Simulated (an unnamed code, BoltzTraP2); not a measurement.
**Carriers in ZnSe (Stilleite)**

Wanted: the gap, valleys, effective masses and constant-relaxation-time transport of ZnSe (Stilleite).

Method: DFT LDA, scalar-relativistic, plane waves, PAW, in the unnamed code.

## (1) The starting structure

The structure is cubic, space group F-43m (No. 216). The conventional cell has a = 5.668 Å, b = 5.668 Å, c = 5.668 Å, α = 90.00°, β = 90.00°, γ = 90.00°. Nearest to Zn lie 4 Se at 2.45 Å. Nearest to Se lie 4 Zn at 2.45 Å. Farther neighbours and most contacts between anions are not listed.

## (2) A first look on a coarse mesh

A cheap first run: it tells metal from semiconductor and sets the mesh and the occupations of what follows.

The input, input.yaml:

```yaml
crystal:
  lattice:
    - [0.0, 2.8338, 2.8338]
    - [2.8338, 0.0, 2.8338]
    - [2.8338, 2.8338, 0.0]
  atoms:
    - { symbol: Zn, position: [0.0, 0.0, 0.0] }
    - { symbol: Se, position: [0.75, 0.75, 0.75] }
kpoints:
  mp_grid: { grid: [6, 6, 6] }
hamiltonian:
  xc: lda
scf:
  occupations: { method: gaussian, width: 0.05 }
output:
  forces: true
  stress: true
  eigenvalues: true
```

Command:

```sh
$ dft run input.yaml --threads 4 --pin off --max-ram 9216MiB --backend cpu --events-out ev --progress --plain --runs-dir out
```

Numbers of over 12 decimals in the logs are rounded to 6 here.

The log of the run:

```text
Engine: dft, aarch64-unknown-linux-gnu
Pseudopotentials: kind: paw
Pseudopotential: Zn, paw, valence charge 12, recommended cutoff 420 eV (normal), Zn.paw
Pseudopotential: Se, paw, valence charge 16, recommended cutoff 420 eV (normal), Se.paw
Functional definition: SPW92
  exchange = slater_x
  correlation = pw_c
Crystal: 2 atoms, lattice volume = 45.513 Å³
Basis set: ecut = 420 eV, 893 PW (Γ)
Bands: 18, of which v1, the nominal top of the filled ones, is band 14 counted from 1 (13 counted from 0)
Symmetry: 24 space group operations
Space group: F-43m (ITA 216), of the structure as read, at distance tolerance 3.6e-5 Å
k-points: 16 of 216 (time reversal used)
Non-local potential: Zn, projectors of the file, l = 0: 2, l = 1: 2, l = 2: 3, l = 3: 1
Non-local potential: Se, projectors of the file, l = 0: 2, l = 1: 2, l = 2: 3, l = 3: 1
PAW form: soft (Blöchl's): semilocal exchange-correlation on the pseudo side does not see the compensation charge
PAW frozen core: Zn, regenerated for the run's functional, and the local potential with it (the file was generated under x = pbe(κ = 0.804, μ = 0.219515), c = pbe(β = 0.066725))
PAW frozen core: Se, regenerated for the run's functional, and the local potential with it (the file was generated under x = pbe(κ = 0.804, μ = 0.219515), c = pbe(β = 0.066725))
PAW one-centre angular grid: Zn, 590 points (default); XC on 64 Gauss nodes
PAW one-centre angular grid: Se, 590 points (default); XC on 64 Gauss nodes
Initial density: superposition of atomic densities (neutral atoms: chi_scale 0, normalization atom), corrected by the library's trained network
Initial wavefunctions: pseudopotential atomic-orbital guess
Functional: x = slater, c = lda
SCF iter   1: F=—  HF=-8630.820137 eV  |F-HF|=—  |Δ(HF+E_count)|=         —  Δρ=5.22e-3  dr2=7.22e-3  ethr=1.77e-3  ⟨swp⟩=5.9  Hψ=1446  notcnv=0
preconditioner: auto → none  [insulator: Δε(μ)=0.994 eV  Ē_g=11.849 eV  σ=0.050 eV  W_gap=1.00  n_scr=14 (ndim 8)  ℏωp=23.4 eV  f_vac=0.121  D(μ)=0.00/eV (n_scr^D=0)  ε∞_Penn≈4.9]
SCF iter   2: F=—  HF=-8630.817934 eV  |F-HF|=—  |Δ(HF+E_count)|=   2.20e-3  Δρ=1.99e-3  dr2=8.66e-4  ethr=2.58e-5  ⟨swp⟩=2.0  Hψ=604  notcnv=0
SCF iter   3: F=—  HF=-8630.817843 eV  |F-HF|=—  |Δ(HF+E_count)|=   9.12e-5  Δρ=1.37e-3  dr2=3.79e-4  ethr=3.09e-6  ⟨swp⟩=2.0  Hψ=416  notcnv=0
SCF iter   4: F=—  HF=-8630.817743 eV  |F-HF|=—  |Δ(HF+E_count)|=   9.97e-5  Δρ=2.55e-4  dr2=2.69e-5  ethr=1.35e-6  ⟨swp⟩=2.0  Hψ=415  notcnv=0
SCF iter   5: F=—  HF=-8630.817731 eV  |F-HF|=—  |Δ(HF+E_count)|=   1.21e-5  Δρ=2.03e-5  dr2=2.08e-7  ethr=9.59e-8  ⟨swp⟩=2.0  Hψ=416  notcnv=0
SCF iter   6: F=-8630.817731 eV  HF=-8630.817731 eV  |F-HF|=4.07e-9  |Δ(HF+E_count)|=   5.23e-8  Δρ=3.81e-6  dr2=3.84e-9  ethr=3.57e-10  ⟨swp⟩=5.0  Hψ=1278  notcnv=0
SCF 1 converged in 6 iterations: F = -8630.817731 eV  dr2 = 3.84e-9
  greatest PAW one-centre occupation: 1.000 electrons in one spin orbital (limit 2), on the Se atom at site 1 (counted from 0), in its partial waves of l = 2
SCF converged after 6 iterations
Free energy (F): -8630.817731 eV
Harris-Foulkes:  -8630.817731 eV  (|F-HF|=4.07e-9)
Internal energy: -8630.817731 eV  (E = F + TS)
E sigma→0 (E₀):  -8630.817731 eV
Fermi energy:    6.973694 eV
--- Per-component energies (eV) ---
  E_band       = -394.029506
  E_kinetic    = 250.814971
  E_local      = -4403.839647  (includes V_loc(G=0)·N_el)
  E_nonlocal   = 27.825722
  E_hartree    = 2034.053861
  E_xc         = -238.921332
  E_vxc        = -151.799842  (∫ρ·V_xc dr)
  E_paw        = -3583.582067  (= ΣΔE_a)
  E_vpaw       = -185.140773  (= ΣTr[D̂ρ^β])
  E_aug_tail   = -0.000897  (compensation charges beyond the density's cutoff)
  E_ewald      = -2720.942845
  E_core_change = 3.774504  (= ΣΔE_core)
  E_smearing   = -0.000000  (= −TS)
  E_closure    = 0.000000  (closes the sum)
  Σ components = -8630.817731   (vs F -8630.817731, Δ=0.00e0)
--- Forces (eV/Å), atoms counted from 1 ---
  atom   1  Zn    -0.00000000     0.00000000     0.00000000
  atom   2  Se     0.00000000    -0.00000000     0.00000000
  max |Σ_I F_I| component: 2.22e-16 eV/Å
--- Stress (GPa, compression-positive) ---
       -3.373422      -0.000000      -0.000000
       -0.000000      -3.373422       0.000000
       -0.000000       0.000000      -3.373422
  P = ⅓ Tr σ = -3.3734 GPa (-33.734 kbar)
--- Band table (eV; the first three rows and the last of 16) ---
  k-point 0: bands = [... 10 lower, 0.1553, 6.4577, 6.4577, 6.4577, 7.4870, 12.1709, 12.1709, 12.1709]
  k-point 1: bands = [... 10 lower, 0.1536, 4.4816, 6.2025, 6.2025, 8.8144, 12.1935, 12.5738, 12.5738]
  k-point 2: bands = [... 10 lower, 0.1616, 2.3273, 5.7723, 5.7723, 8.9472, 12.8474, 12.8474, 13.8354]
  k-point 15: bands = [... 10 lower, 0.4271, 1.6855, 3.8001, 3.8742, 10.7740, 11.1453, 14.5738, 14.9118]
```

It took 0.44 s on 4 threads of Arm Neoverse V2, shared host; peak memory 0.3 GiB.

Reading the cycles: dr2 is the Hartree energy of the density residual (eV), the measure of convergence; HF is the Harris–Foulkes estimate of the energy, which meets the free energy F at convergence.

Numbers from this step:

```yaml
free_energy: -8630.8177 eV
pressure: -3.373 GPa
energy_per_atom: -4315.4089 eV
volume_per_atom: 22.76 Å³
vbm_k: 0, 0, 0
cbm_k: 0, 0, 0
gap_on_the_ground_state_mesh: 1.029 eV
direct_gap_on_the_ground_state_mesh: 1.029 eV
```

The cell starts stretched (-3.4 GPa), and the mesh shows a gap of 1.03 eV.

## (3) Run at the given cell

The cell keeps its given size, so that the results do not carry the functional's error in volume. Symmetry or small forces leave the ions in place.

input.yaml, the sections that differ from step 2:

```yaml
kpoints:
  mp_grid: { grid: [8, 8, 8] }
scf:
  occupations: { method: gaussian, width: 0.02 }
output:
  forces: true
  stress: true
  eigenvalues: true
  populations: true
# crystal, hamiltonian: as in step 2
```

The log of the run:

```text
[...]
Crystal: 2 atoms, lattice volume = 45.513 Å³
Basis set: ecut = 420 eV, 893 PW (Γ)
Bands: 18, of which v1, the nominal top of the filled ones, is band 14 counted from 1 (13 counted from 0)
Symmetry: 24 space group operations
[...]
k-points: 29 of 512 (time reversal used)
[...]
SCF iter   1: F=—  HF=-8630.826463 eV  |F-HF|=—  |Δ(HF+E_count)|=         —  Δρ=5.35e-3  dr2=7.94e-3  ethr=1.77e-3  ⟨swp⟩=6.0  Hψ=2677  notcnv=0
[...]
SCF iter   6: F=-8630.823861 eV  HF=-8630.823861 eV  |F-HF|=5.64e-9  |Δ(HF+E_count)|=   5.41e-8  Δρ=4.18e-6  dr2=4.66e-9  ethr=3.57e-10  ⟨swp⟩=5.0  Hψ=2296  notcnv=0
SCF 1 converged in 6 iterations: F = -8630.823861 eV  dr2 = 4.66e-9
[...]
SCF converged after 6 iterations
Free energy (F): -8630.823861 eV
[...]
Internal energy: -8630.823861 eV  (E = F + TS)
E sigma→0 (E₀):  -8630.823861 eV
Fermi energy:    6.969911 eV
[...]
--- Stress (GPa, compression-positive) ---
       -3.395217      -0.000000      -0.000000
       -0.000000      -3.395217       0.000000
       -0.000000       0.000000      -3.395217
  P = ⅓ Tr σ = -3.3952 GPa (-33.952 kbar)
--- Band table (eV; the first three rows and the last of 29) ---
  k-point 0: bands = [... 10 lower, 0.1559, 6.4538, 6.4538, 6.4538, 7.4856, 12.1702, 12.1702, 12.1702]
  k-point 1: bands = [... 10 lower, 0.1545, 5.0707, 6.3003, 6.3003, 8.5333, 12.0802, 12.4244, 12.4244]
  k-point 2: bands = [... 10 lower, 0.1559, 3.3368, 5.9731, 5.9731, 9.0120, 12.8032, 12.8032, 12.8548]
  k-point 28: bands = [... 10 lower, 0.4567, 1.7071, 3.6551, 3.7583, 11.8004, 11.8981, 13.2622, 14.0196]
--- Löwdin populations: 2 sites ---
  site symbol       q [e]
     0     Zn     10.7810
     1     Se     17.0164
  spilling = 0.007238 (of n_electrons = 28.000000)
```

It took 0.75 s on 4 threads; peak memory 0.34 GiB; 2.4 s of CPU time.

This step gave:

| Quantity | Value |
| --- | --- |
| free energy | -8630.8239 eV |
| pressure | -3.395 GPa |
| energy per atom | -4315.4119 eV |
| gap on the ground-state mesh | 1.032 eV |
| direct gap on the ground-state mesh | 1.032 eV |

The value for the gap on the ground-state mesh stays at 1.03 eV, as in step 2 (changed since: k-mesh 8×8×8 and smearing width 0.02 eV).

## (4) Band mesh and path

A mesh of 20×20×20 points at fixed density shows where the extrema lie and feeds the interpolation.

input.yaml, the sections that differ from step 3:

```yaml
kpoints:
  mp_grid: { grid: [8, 8, 8] }
  band_path:
    path:
      - [[0.0, 0.0, 0.0], [-0.5, -0.5, 0.0], [-0.375, -0.375, 0.25]]
      - [[-0.375, 0.0, 0.375], [0.0, 0.0, 0.0], [0.0, 0.0, 0.5], [-0.5, -0.25, 0.25], [-0.5, -0.5, 0.0]]
    npoints: 8
scf:
  occupations: { method: gaussian, width: 0.01 }
  n_extra_bands: 8
output:
  eigenvalues: true
  boltztrap: { nscf_kmesh: [20, 20, 20] }
checkpoint:
  read: start.run
  write: ck
  compress: false
  write_wavefunctions: false
  write_every: 100000
# crystal, hamiltonian: as in step 3
```

The log of the run:

```text
[...]
Crystal: 2 atoms, lattice volume = 45.513 Å³
Basis set: ecut = 420 eV, 893 PW (Γ)
Bands: 22, of which v1, the nominal top of the filled ones, is band 14 counted from 1 (13 counted from 0)
Symmetry: 24 space group operations
[...]
k-points: 29 of 512 (time reversal used)
[...]
Stability of the state it starts from, as read at its close in the unpolarized treatment: not read negative (Ritz values of 1 − χ₀K, real part plus size of imaginary part, from 1.0 to 1.7, by its mixing steps under the symmetry group of the SCF that read it)
[...]
iter 1 solved again at ethr=8.24e-8 eV; its pass at ethr=3.10e-3 eV (dr2=2.31e-5 eV) is discarded
SCF iter   1: F=—  HF=-8630.823861 eV  |F-HF|=—  |Δ(HF+E_count)|=         —  Δρ=4.19e-6  dr2=4.42e-9  ethr=8.24e-8  ⟨swp⟩=3.0  Hψ=4889  notcnv=0
eigensolver tolerance schedule: the retry pair's looser diagonalisation over-reported the residual by 5218.04 of it (diagonalisation noise at 0.16 of the residual, at the tolerance the schedule requests for it); recorded, not acted on — ethr = c·dr2/N_el stays at c = 1.0e-1
[...]
SCF iter   2: F=-8630.823861 eV  HF=-8630.823861 eV  |F-HF|=1.46e-10  |Δ(HF+E_count)|=   5.24e-9  Δρ=2.13e-6  dr2=8.00e-10  ethr=1.58e-11  ⟨swp⟩=3.5  Hψ=1716  notcnv=0
SCF 1 converged in 2 iterations: F = -8630.823861 eV  dr2 = 8.00e-10
[...]
NSCF: frozen V_eff on 50 k-points
[...]
SCF converged after 2 iterations
Free energy (F): -8630.823861 eV
[...]
Internal energy: -8630.823861 eV  (E = F + TS)
E sigma→0 (E₀):  -8630.823861 eV
Fermi energy:    6.969717 eV
[...]
--- Band table (eV; the first three rows and the last of 29) ---
  k-point 0: bands = [... 10 lower, 0.1559, 6.4538, 6.4538, 6.4538, 7.4855, 12.1702, 12.1702, 12.1702, ... 4 higher]
  k-point 1: bands = [... 10 lower, 0.1545, 5.0706, 6.3002, 6.3002, 8.5332, 12.0801, 12.4244, 12.4244, ... 4 higher]
  k-point 2: bands = [... 10 lower, 0.1558, 3.3367, 5.9731, 5.9731, 9.0119, 12.8032, 12.8032, 12.8548, ... 4 higher]
  k-point 28: bands = [... 10 lower, 0.4567, 1.7070, 3.6550, 3.7583, 11.8004, 11.8981, 13.2622, 14.0196, ... 4 higher]
```

The job ended after 4.2 s (4 threads; peak memory 0.38 GiB; 16 s of CPU time).

The electronic bands at the labelled points (eV, zero at the Fermi level of the run; v1 is the highest filled band, c1 the lowest empty one):

```
    point     v3     v2     v1    c1    c2    c3     c4
        Γ  -0.52  -0.52  -0.52  0.52  5.20  5.20   5.20
  halfway  -3.47  -1.78  -1.78  3.28  3.33  7.41   7.41
        X  -5.34  -2.72  -2.72  2.30  2.81  9.98  10.57
  halfway  -5.32  -3.11  -2.61  2.58  3.41  9.26   9.86
        U  -5.30  -3.64  -2.32  2.92  4.96  8.36   8.65
jump to K  -5.30  -3.64  -2.32  2.92  4.96  8.36   8.65
  halfway  -3.92  -2.28  -1.01  3.11  5.29  6.01   6.08
        Γ  -0.52  -0.52  -0.52  0.52  5.20  5.20   5.20
  halfway  -3.63  -1.00  -1.00  2.04  5.83  5.83   5.88
        L  -5.80  -1.39  -1.39  1.84  5.78  5.78   7.83
  halfway  -5.47  -2.96  -1.99  3.57  4.89  6.78   8.01
        W  -5.26  -3.31  -3.21  4.83  4.93  6.29   7.05
  halfway  -5.31  -3.03  -2.98  3.20  3.65  8.55   8.62
        X  -5.34  -2.72  -2.72  2.30  2.81  9.98  10.57
```

The electronic bands as a text plot (rows in eV, shown from -5.8 to 5.2 only):

```
    5.0 |++               +      ++++++++++          +++++++
    4.5 |  ++            +                              ++ ++
    4.1 |    +                                         +    +
    3.6 |              ++   ++++                      +      +
    3.1 |     +++++   +   ++    +                    +       +++
    2.7 |    +  ++++++ +++       ++                 +         +++
    2.2 |  ++      ++++                     +++   ++            +
    1.8 |                          ++    +++   +++
    1.3 | +                          +
    0.8 |                               +
    0.4 |+                            ++
   -0.1 |
   -0.5 |**                        ********
   -1.0 | ***                   ******  *  ****
   -1.4 |    *              **** **            ******
   -1.9 |  ** **           *             **         ***
   -2.4 |       ***     ***     *  **                * *
   -2.8 |    *     *****      **           *          * **   ****
   -3.3 |     **       **   **   **                    ******
   -3.7 |                ***    *           *
   -4.2 |       **                           **
   -4.7 |         *           **
   -5.1 |          ***********                 *        *********
   -5.6 |                                       ********
         Γ           X  U|K            Γ         L        W     X
```

The path shows a direct gap of 1.03 eV (valence top at Γ, conduction bottom at Γ).

## (5) Effective masses

Central differences along 13 directions give the curvature at each extremum. Two step lengths are used, which the caption names.

input.yaml, the sections that differ from step 4:

```yaml
kpoints:
  mp_grid: { grid: [8, 8, 8] }
output:
  eigenvalues: true
  eigenstates:
    kpoints:
      - [0.0, 0.0, 0.0]
      - [0.0, 0.003608106, 0.003608106]
      - [0.003608106, 0.0, 0.003608106]
      - [0.003608106, 0.003608106, 0.0]
      - [0.002551316, 0.002551316, 0.005102633]
      - [-0.002551316, 0.002551316, 0.0]
      - [0.002551316, 0.005102633, 0.002551316]
      - [-0.002551316, 0.0, 0.002551316]
      [... 98 more points cut here ...]
# crystal, hamiltonian, scf, checkpoint: as in step 4
```

The log of the run:

```text
[...]
Crystal: 2 atoms, lattice volume = 45.513 Å³
Basis set: ecut = 420 eV, 893 PW (Γ)
Bands: 22, of which v1, the nominal top of the filled ones, is band 14 counted from 1 (13 counted from 0)
Symmetry: 24 space group operations
[...]
k-points: 29 of 512 (time reversal used)
[...]
SCF iter   2: F=-8630.823861 eV  HF=-8630.823861 eV  |F-HF|=1.46e-10  |Δ(HF+E_count)|=   5.24e-9  Δρ=2.13e-6  dr2=8.00e-10  ethr=1.58e-11  ⟨swp⟩=3.5  Hψ=1716  notcnv=0
SCF 1 converged in 2 iterations: F = -8630.823861 eV  dr2 = 8.00e-10
[...]
SCF converged after 2 iterations
Free energy (F): -8630.823861 eV
[...]
Internal energy: -8630.823861 eV  (E = F + TS)
E sigma→0 (E₀):  -8630.823861 eV
Fermi energy:    6.969717 eV
[...]
--- Band table (eV; the first three rows and the last of 29) ---
  k-point 0: bands = [... 10 lower, 0.1559, 6.4538, 6.4538, 6.4538, 7.4855, 12.1702, 12.1702, 12.1702, ... 4 higher]
  k-point 1: bands = [... 10 lower, 0.1545, 5.0706, 6.3002, 6.3002, 8.5332, 12.0801, 12.4244, 12.4244, ... 4 higher]
  k-point 2: bands = [... 10 lower, 0.1558, 3.3367, 5.9731, 5.9731, 9.0119, 12.8032, 12.8032, 12.8548, ... 4 higher]
  k-point 28: bands = [... 10 lower, 0.4567, 1.7070, 3.6550, 3.7583, 11.8004, 11.8981, 13.2622, 14.0196, ... 4 higher]
```

Run time: 2 s. Hardware: 4 threads; peak memory 0.33 GiB; 7.2 s of CPU time.

This step gave:

```yaml
gap: 1.032 eV
least_direct_gap_at_the_extrema: 1.032 eV
```

Principal masses from central differences at 0.008 and 0.03 1/Å; none where several bands meet, where no mass tensor could be fitted or where the gap at the point is too small for a parabola. Band extrema:

```
      band  point  k1  k2  k3  valleys in the zone  degeneracy  E - E_VBM (eV)  direct gap there (eV)  m1 (m_e)  m2 (m_e)  m3 (m_e)  DOS mass of one valley (m_e)  conductivity mass (m_e)  non-parabolicity (1/eV)
conduction      Γ   0   0   0                    1           1           1.032                  1.032    0.0785    0.0785    0.0785                        0.0785                   0.0785                     0.98
   valence      Γ   0   0   0                    1           3               0                  1.032         -         -         -                             -                        -                        -
```

Cartesian directions of the cell. Directional masses, by row:

```
      band  point  branch from the edge  offset from the edge (eV)  m along 100 (m_e)  m along 010 (m_e)  m along 001 (m_e)  m along 110 (m_e)  m along 101 (m_e)  m along 011 (m_e)  m along 111 (m_e)
conduction      Γ                     1                          0             0.0785             0.0785             0.0785             0.0785             0.0785             0.0785             0.0785
   valence      Γ                     1                          0              0.592              0.592              0.592               3.24               3.24               3.24                1.3
   valence      Γ                     2                          0              0.592              0.592              0.592              0.592              0.592              0.592                1.3
   valence      Γ                     3                          0             0.0818             0.0818             0.0818             0.0736             0.0736             0.0736             0.0712
```

The band alignment (eV, zero at the valence-band maximum):

```
              energy (eV)
conduction Γ         1.03
   valence Γ         0.00
   valence Γ         0.00
   valence Γ         0.00
```

The refined gap is 1.032 eV, within a few meV of the value on the ground-state mesh. The valence top is threefold here, which spin–orbit coupling would split.

(Continued in part 2 of 3.)

[Launcher and loader lines and one remark on files are left out of these logs.]

[Logs are printed without paths, hosts, clocks, repeated set-up lines and the standing remarks that a program may print on its own settings, such as how far it seeks lower states.]

[Hosts, paths, dates, database ids (printed as entryN), source tags and the programs' standing remarks are cut or masked in the printed files.]
